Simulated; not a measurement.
## Magnetic state of CrSiTe3 from several starts

Does CrSiTe3 prefer parallel or opposed moments?

Program: an electronic-structure code. Level of theory: PBEsol; plane-wave spin-polarised DFT, collinear, default PAW files, self-consistent single point. Results are calculated unless marked as measured.

Experimental background.

For Cr2Si2Te6, rhombohedral van der Waals layered (self-flux-grown single crystal, 2 K), “Spin-phonon scattering-induced low thermal conductivity in a van der Waals layered ferromagnet Cr2Si2Te6” (2023, arxiv:2305.13268) gives, by isothermal magnetization (VSM): moment (saturation moment per Cr, field out of plane) about 2.8 μB [saturation magnetization in applied out-of-plane field, not a zero-field ordered moment …].

This is a report of a sequence of runs, with most program output left out.

### Step 1. Set-up

It takes space group R-3 (No. 148, trigonal). The conventional cell has a = 6.831 Å, b = 6.831 Å, c = 21.773 Å, α = 90.00°, β = 90.00°, γ = 120.00°. Nearest to Cr lie 6 Te at 2.79 to 2.80 Å. Nearest to Si lie 1 Si at 2.27 Å and 3 Te at 2.53 Å. Te has 1 Si at 2.53 Å and 2 Cr at 2.79 to 2.80 Å nearest. Farther neighbours and most contacts between anions are not listed.

As a file:

```cif
data_structure
_symmetry_space_group_name_H-M 'P 1'
_symmetry_Int_Tables_number 1
_cell_length_a 8.2599
_cell_length_b 8.2599
_cell_length_c 8.2599
_cell_angle_alpha 48.847
_cell_angle_beta 48.847
_cell_angle_gamma 48.847
_cell_volume 293.25
loop_
_atom_site_label
_atom_site_type_symbol
_atom_site_fract_x
_atom_site_fract_y
_atom_site_fract_z
_atom_site_occupancy
Cr1 Cr 0.66619 0.66619 0.66619 1
Cr2 Cr 0.33381 0.33381 0.33381 1
Si3 Si 0.05220 0.05220 0.05220 1
Si4 Si 0.94780 0.94780 0.94780 1
Te5 Te 0.72118 0.07765 0.43975 1
Te6 Te 0.43975 0.72118 0.07765 1
Te7 Te 0.07765 0.43975 0.72118 1
Te8 Te 0.92235 0.56025 0.27882 1
Te9 Te 0.56025 0.27882 0.92235 1
Te10 Te 0.27882 0.92235 0.56025 1
```

### Step 2. Start 1: ferro ++

The density is converged from the given moments; the state reached depends on that start.

All moments start parallel, the simplest order.

Contents of input.yaml:

```yaml
crystal:
  lattice:
    - [3.4152614328, 1.9718021076, 7.2576780084]
    - [-3.4152614328, 1.9718021076, 7.2576780084]
    - [0.0, -3.9436042152, 7.2576780084]
  atoms:
    - { symbol: Cr, position: [0.6661873, 0.6661873, 0.6661873], spin: 3.0 }
    - { symbol: Cr, position: [0.3338127, 0.3338127, 0.3338127], spin: 3.0 }
    - { symbol: Si, position: [0.05220242, 0.05220242, 0.05220242] }
    - { symbol: Si, position: [0.94779758, 0.94779758, 0.94779758] }
    - { symbol: Te, position: [0.72118351, 0.07765044, 0.43974779] }
    - { symbol: Te, position: [0.43974779, 0.72118351, 0.07765044] }
    - { symbol: Te, position: [0.07765044, 0.43974779, 0.72118351] }
    - { symbol: Te, position: [0.92234956, 0.56025221, 0.27881649] }
    - { symbol: Te, position: [0.56025221, 0.27881649, 0.92234956] }
    - { symbol: Te, position: [0.27881649, 0.92234956, 0.56025221] }
magnetization:
  spin_polarized: true
kpoints:
  mp_grid: { grid: [6, 6, 6] }
hamiltonian:
  xc: pbesol
scf:
  occupations: { method: fermi_dirac, width: 0.05 }
  lower_state_search: "off"
checkpoint:
  write: ground.run
  compress: false
  write_wavefunctions: false
  write_every: 100000
```

Command:

```
$ dft run input.yaml --threads 8 --pin off --max-ram 15360MiB --backend cpu --events-out ev --progress --plain --runs-dir out
```

It took 18 s on 8 threads of Arm Neoverse V2, shared host; peak memory 2.3 GiB; 1.9 min of CPU time.

Site moment by atom:

| atom | site moment (μB) |
| --- | --- |
| Cr1 | 3.07 |
| Cr2 | 3.07 |
| Si3 | 0.02 |
| Si4 | 0.02 |
| Te5 | -0.07 |
| Te6 | -0.07 |
| Te7 | -0.07 |
| Te8 | -0.07 |
| Te9 | -0.07 |
| Te10 | -0.07 |

The run ends ferromagnetic, with moments up to 3.07 μB.

### Step 3. Order 2, typed as antiferro +−

Opposed moments come next; the k mesh has the same density, so that energies compare.

input.yaml, as its differences from that of step 2:

```diff
@@ -7,3 +7,3 @@
     - { symbol: Cr, position: [0.6661873, 0.6661873, 0.6661873], spin: 3.0 }
-    - { symbol: Cr, position: [0.3338127, 0.3338127, 0.3338127], spin: 3.0 }
+    - { symbol: Cr, position: [0.3338127, 0.3338127, 0.3338127], spin: -3.0 }
     - { symbol: Si, position: [0.05220242, 0.05220242, 0.05220242] }
@@ -30 +30,6 @@
   write_every: 100000
+output:
+  write_density: true
+  write_potential: true
+  elf: true
+  volumetric_format: npy
```

Run time: 38 s. Hardware: 8 threads; peak memory 2.2 GiB.

Site moment by atom:

| atom | site moment (μB) |
| --- | --- |
| Cr1 | 2.98 |
| Cr2 | -2.98 |
| Si3 | 0.00 |
| Si4 | 0.00 |
| Te5 | 0.00 |
| Te6 | 0.00 |
| Te7 | 0.00 |
| Te8 | 0.00 |
| Te9 | 0.00 |
| Te10 | 0.00 |

The run ends antiferromagnetic, with moments up to 2.98 μB, 4.87 meV an atom above the first run in free energy.

Spin density in the ac plane of the conventional cell at fractional y = 0.000, with atoms of Cr and Si and Te within 0.2 Å of it.

Ten even steps from '0' (-2.3 e/Å³) to '9' (2.4 e/Å³), each cell a mean:
```
4444444444444444444
4444444444444444444
4444444444444444444
4444444444444444444
4444444444444444444
4444444444444444444
4444444444444444444
0244444444444444441
1344444444444444432
4444444444444444444
4444444444444444444
4444444444444444444
4444444444444444444
4444444444444444444
5544444444444444445
9755444444444444558
8654444444444444557
5444444444444444444
4444444444444444444
4444444444444444444
4444444444444444444
4444444444444444444
4444444444444444444
4444444444444444444
```
Columns run along a (6.8 Å), rows up along c (21.8 Å), edges of the conventional cell, whose origin can differ from the input's. Atoms in or near the plane, at fractional coordinates: Cr at (0.00, 0.33), Cr at (0.00, 0.67), Si at (0.00, 0.95), Si at (0.00, 0.05), Te at (0.31, 0.25), Te at (0.34, 0.59), Te at (0.36, 0.92), Te at (0.64, 0.08), Te at (0.66, 0.41), Te at (0.69, 0.75).

Valence density in the ac plane of the conventional cell at fractional y = 0.000, with atoms of Cr and Si and Te within 0.2 Å of it. It is the smooth field of the valence electrons, not physical close to the nuclei.

Ten steps, logarithmic in the rise over the least value, from '_' (0 e/Å³) to '@' (11 e/Å³), each cell a mean:
```
----::::::::------::..________..::----
..::----==##@@@@##==::..______..::::::
......::--**%%%%**--::__________......
__________..........__________________
____________________....::::::..______
__________________::--**%%@@##==::..__
::........______..::--**%%@@##==--::::
@@%%==....________....::::::::::--**@@
@@##--::::----::::....________..::++%%
....::--**@@@@%%++--..________........
____..::++##%%**==::..________________
________..........____________________
____________________..::::::::..______
__________________::--**%%%%##==::..__
::::....________..::--**%%%%##==--::::
@@%%==....________....::::::::::--**@@
@@##--::::----::::....________..::++%%
....::--**@@@@%%++::..________........
____..--++##%%**==::..________________
________..........____________________
__________________....::::::....______
::::....________..--++%%@@%%++--::::::
..::::::..______..--++%%@@%%++------::
----::..________....::::::::....::----
```
Columns run along a (6.8 Å), rows up along c (21.8 Å), edges of the conventional cell, whose origin can differ from the input's. Atoms in or near the plane, at fractional coordinates: Cr at (0.00, 0.33), Cr at (0.00, 0.67), Si at (0.00, 0.95), Si at (0.00, 0.05), Te at (0.31, 0.25), Te at (0.34, 0.59), Te at (0.36, 0.92), Te at (0.64, 0.08), Te at (0.66, 0.41), Te at (0.69, 0.75).

ELF in the ac plane of the conventional cell at fractional y = 0.000, with atoms of Cr and Si and Te within 0.2 Å of it. It is the smooth field of the valence electrons, not physical close to the nuclei.

Ten even steps from '0' (0.01) to '9' (0.82), each cell a mean:
```
8875445665311002578
4699631135520013654
5567653457620001345
0002467764201100000
0000000002578887410
0011000026652247741
1122100025542236742
9631111112345565248
7535665554210111147
1367511246410011211
0268643567410000000
0014677752001100000
0000000002578887410
0011000026642247741
1122100025542247742
9731111112445565248
7535665554210111146
1367411256410011211
0268643566400000000
0024677642111000000
0000000015788764210
5542100157632357776
4464200146521258984
9963101123555434689
```
Columns run along a (6.8 Å), rows up along c (21.8 Å), edges of the conventional cell, whose origin can differ from the input's. Atoms in or near the plane, at fractional coordinates: Cr at (0.00, 0.33), Cr at (0.00, 0.67), Si at (0.00, 0.95), Si at (0.00, 0.05), Te at (0.31, 0.25), Te at (0.34, 0.59), Te at (0.36, 0.92), Te at (0.64, 0.08), Te at (0.66, 0.41), Te at (0.69, 0.75).

### Step 4. Run 3 (antiferro q=(0,0,1/2) +−−+)

Wavevectors q are in fractions of the reciprocal vectors of the first cell as typed.

The cell is doubled to 20 atoms to hold this order.

Contents of input.yaml:

```yaml
crystal:
  lattice:
    - [3.4152614328, 1.9718021076, 7.2576780084]
    - [-3.4152614328, 1.9718021076, 7.2576780084]
    - [0.0, -7.8872084304, 14.5153560168]
  atoms:
    - { symbol: Cr, position: [0.6661873, 0.6661873, 0.33309365], spin: 3.0 }
    - { symbol: Cr, position: [0.6661873, 0.6661873, 0.83309365], spin: -3.0 }
    - { symbol: Cr, position: [0.3338127, 0.3338127, 0.16690635], spin: -3.0 }
    - { symbol: Cr, position: [0.3338127, 0.3338127, 0.66690635], spin: 3.0 }
    - { symbol: Si, position: [0.05220242, 0.05220242, 0.02610121] }
    - { symbol: Si, position: [0.05220242, 0.05220242, 0.52610121] }
    - { symbol: Si, position: [0.94779758, 0.94779758, 0.47389879] }
    - { symbol: Si, position: [0.94779758, 0.94779758, 0.97389879] }
    - { symbol: Te, position: [0.72118351, 0.07765044, 0.219873895] }
    - { symbol: Te, position: [0.72118351, 0.07765044, 0.719873895] }
    - { symbol: Te, position: [0.43974779, 0.72118351, 0.03882522] }
    - { symbol: Te, position: [0.43974779, 0.72118351, 0.53882522] }
    - { symbol: Te, position: [0.07765044, 0.43974779, 0.360591755] }
    - { symbol: Te, position: [0.07765044, 0.43974779, 0.860591755] }
    - { symbol: Te, position: [0.92234956, 0.56025221, 0.139408245] }
    - { symbol: Te, position: [0.92234956, 0.56025221, 0.639408245] }
    - { symbol: Te, position: [0.56025221, 0.27881649, 0.46117478] }
    - { symbol: Te, position: [0.56025221, 0.27881649, 0.96117478] }
    - { symbol: Te, position: [0.27881649, 0.92234956, 0.280126105] }
    - { symbol: Te, position: [0.27881649, 0.92234956, 0.780126105] }
magnetization:
  spin_polarized: true
kpoints:
  mp_grid: { grid: [6, 6, 3] }
hamiltonian:
  xc: pbesol
scf:
  occupations: { method: fermi_dirac, width: 0.05 }
  lower_state_search: "off"
checkpoint:
  write: ground.run
  compress: false
  write_wavefunctions: false
  write_every: 100000
```

It took 61 s on 8 threads; peak memory 8 GiB.

Site moment by atom:

| atom | site moment (μB) |
| --- | --- |
| Cr1 | 3.00 |
| Cr2 | -3.00 |
| Cr3 | -3.00 |
| Cr4 | 3.00 |
| Si5 | -0.01 |
| Si6 | 0.01 |
| Si7 | 0.01 |
| Si8 | -0.01 |
| Te9 | 0.00 |
| Te10 | 0.00 |
| Te11 | 0.07 |
| Te12 | -0.07 |
| Te13 | 0.00 |
| Te14 | 0.00 |
| Te15 | 0.00 |
| Te16 | 0.00 |
| Te17 | -0.07 |
| Te18 | 0.07 |
| Te19 | 0.00 |
| Te20 | 0.00 |

The run ends antiferromagnetic, with moments up to 3.00 μB, 3.04 meV an atom above the first run in free energy.

### Step 5. Start 4: antiferro q=(0,0,1/2) +−+−

A self-consistent run from these starting moments shows which magnetic state they lead to.

This order needs a doubled cell of 20 atoms.

input.yaml, as its differences from that of step 4:

```diff
@@ -8,4 +8,4 @@
     - { symbol: Cr, position: [0.6661873, 0.6661873, 0.83309365], spin: -3.0 }
-    - { symbol: Cr, position: [0.3338127, 0.3338127, 0.16690635], spin: -3.0 }
-    - { symbol: Cr, position: [0.3338127, 0.3338127, 0.66690635], spin: 3.0 }
+    - { symbol: Cr, position: [0.3338127, 0.3338127, 0.16690635], spin: 3.0 }
+    - { symbol: Cr, position: [0.3338127, 0.3338127, 0.66690635], spin: -3.0 }
     - { symbol: Si, position: [0.05220242, 0.05220242, 0.02610121] }
```

Elapsed: 63 s, on 8 threads; peak memory 8 GiB; 8.3 min of CPU time.

The run ends antiferromagnetic, with moments up to 3.04 μB, 1.98 meV an atom above the first run in free energy.

### Step 6. Ranking

Lowest of the starts tried; no proof of the ground state. Ranking, by row:

| typed order | final state | order kept | energy over the lowest (meV an atom) | energy (meV a magnetic atom) | largest moment (μB) | net moment (μB a cell) | atoms |
| --- | --- | --- | --- | --- | --- | --- | --- |
| ferro ++ | ferromagnetic | yes | 0 | 0 | 3.067 | 6 | 10 |
| antiferro q=(0,0,1/2) +-+- | antiferromagnetic | yes | 1.975 | 9.877 | 3.038 | 0 | 20 |
| antiferro q=(0,0,1/2) +--+ | antiferromagnetic | yes | 3.037 | 15.18 | 3.004 | 0 | 20 |
| antiferro +- | antiferromagnetic | yes | 4.875 | 24.37 | 2.982 | 0 | 10 |

### Step 7. Summary of results

| Property | Result |
| --- | --- |
| lowest state found | ferromagnetic (typed ferro ++) |
| largest site moment in that state | 3.07 μB |
| net moment a cell in that state | 6 μB |
| next state | antiferromagnetic, 9.88 meV a magnetic atom higher |

What this shows: Of the runs that finished, the ferromagnetic state from the start «ferro ++» lies lowest, with moments up to 3.07 μB, 9.9 meV a magnetic atom below the next, an antiferromagnetic state. The moments on Cr change by no more than 3 % between the orders, so they keep their size.

Caveats: Only 4 distinct end states were reached, which is no proof of the ground state: further patterns and wavevectors are not in the ranking. Computed site moments are spin alone, and a bulk measurement is set against the net moment of the parallel state; measured ones hold the orbital part as well. The cell is a computed entry of a database, at its computed volume; whether it is the phase that this substance takes at low temperature was not checked, so the results belong to this structure alone. The program's own search for lower states was off in the run that this rests on.

Calculation against experiment:

```
                                     quantity  measured         PBEsol
moment (net of the parallel state, a Cr) (μB)       2.8  3.00 (+7.1 %)
```

Measured values from arxiv:2305.13268 (2023).

Verdict: The moment is off by +7.1 %. No cell relaxation is part of this session.

[Logs and program files are shortened in this print: banners, set-up blocks, solver, clock and traceback lines can be left out without a mark of their own.]

[Logs are printed without paths, hosts, clocks, repeated set-up lines and the standing remarks that a program may print on its own settings, such as how far it seeks lower states.]

[Hosts, paths, dates, database ids (printed as entryN), source tags and the programs' standing remarks are cut or masked in the printed files.]

[Where a cell is said to come from a database of computed structures, the database is the Materials Project.]
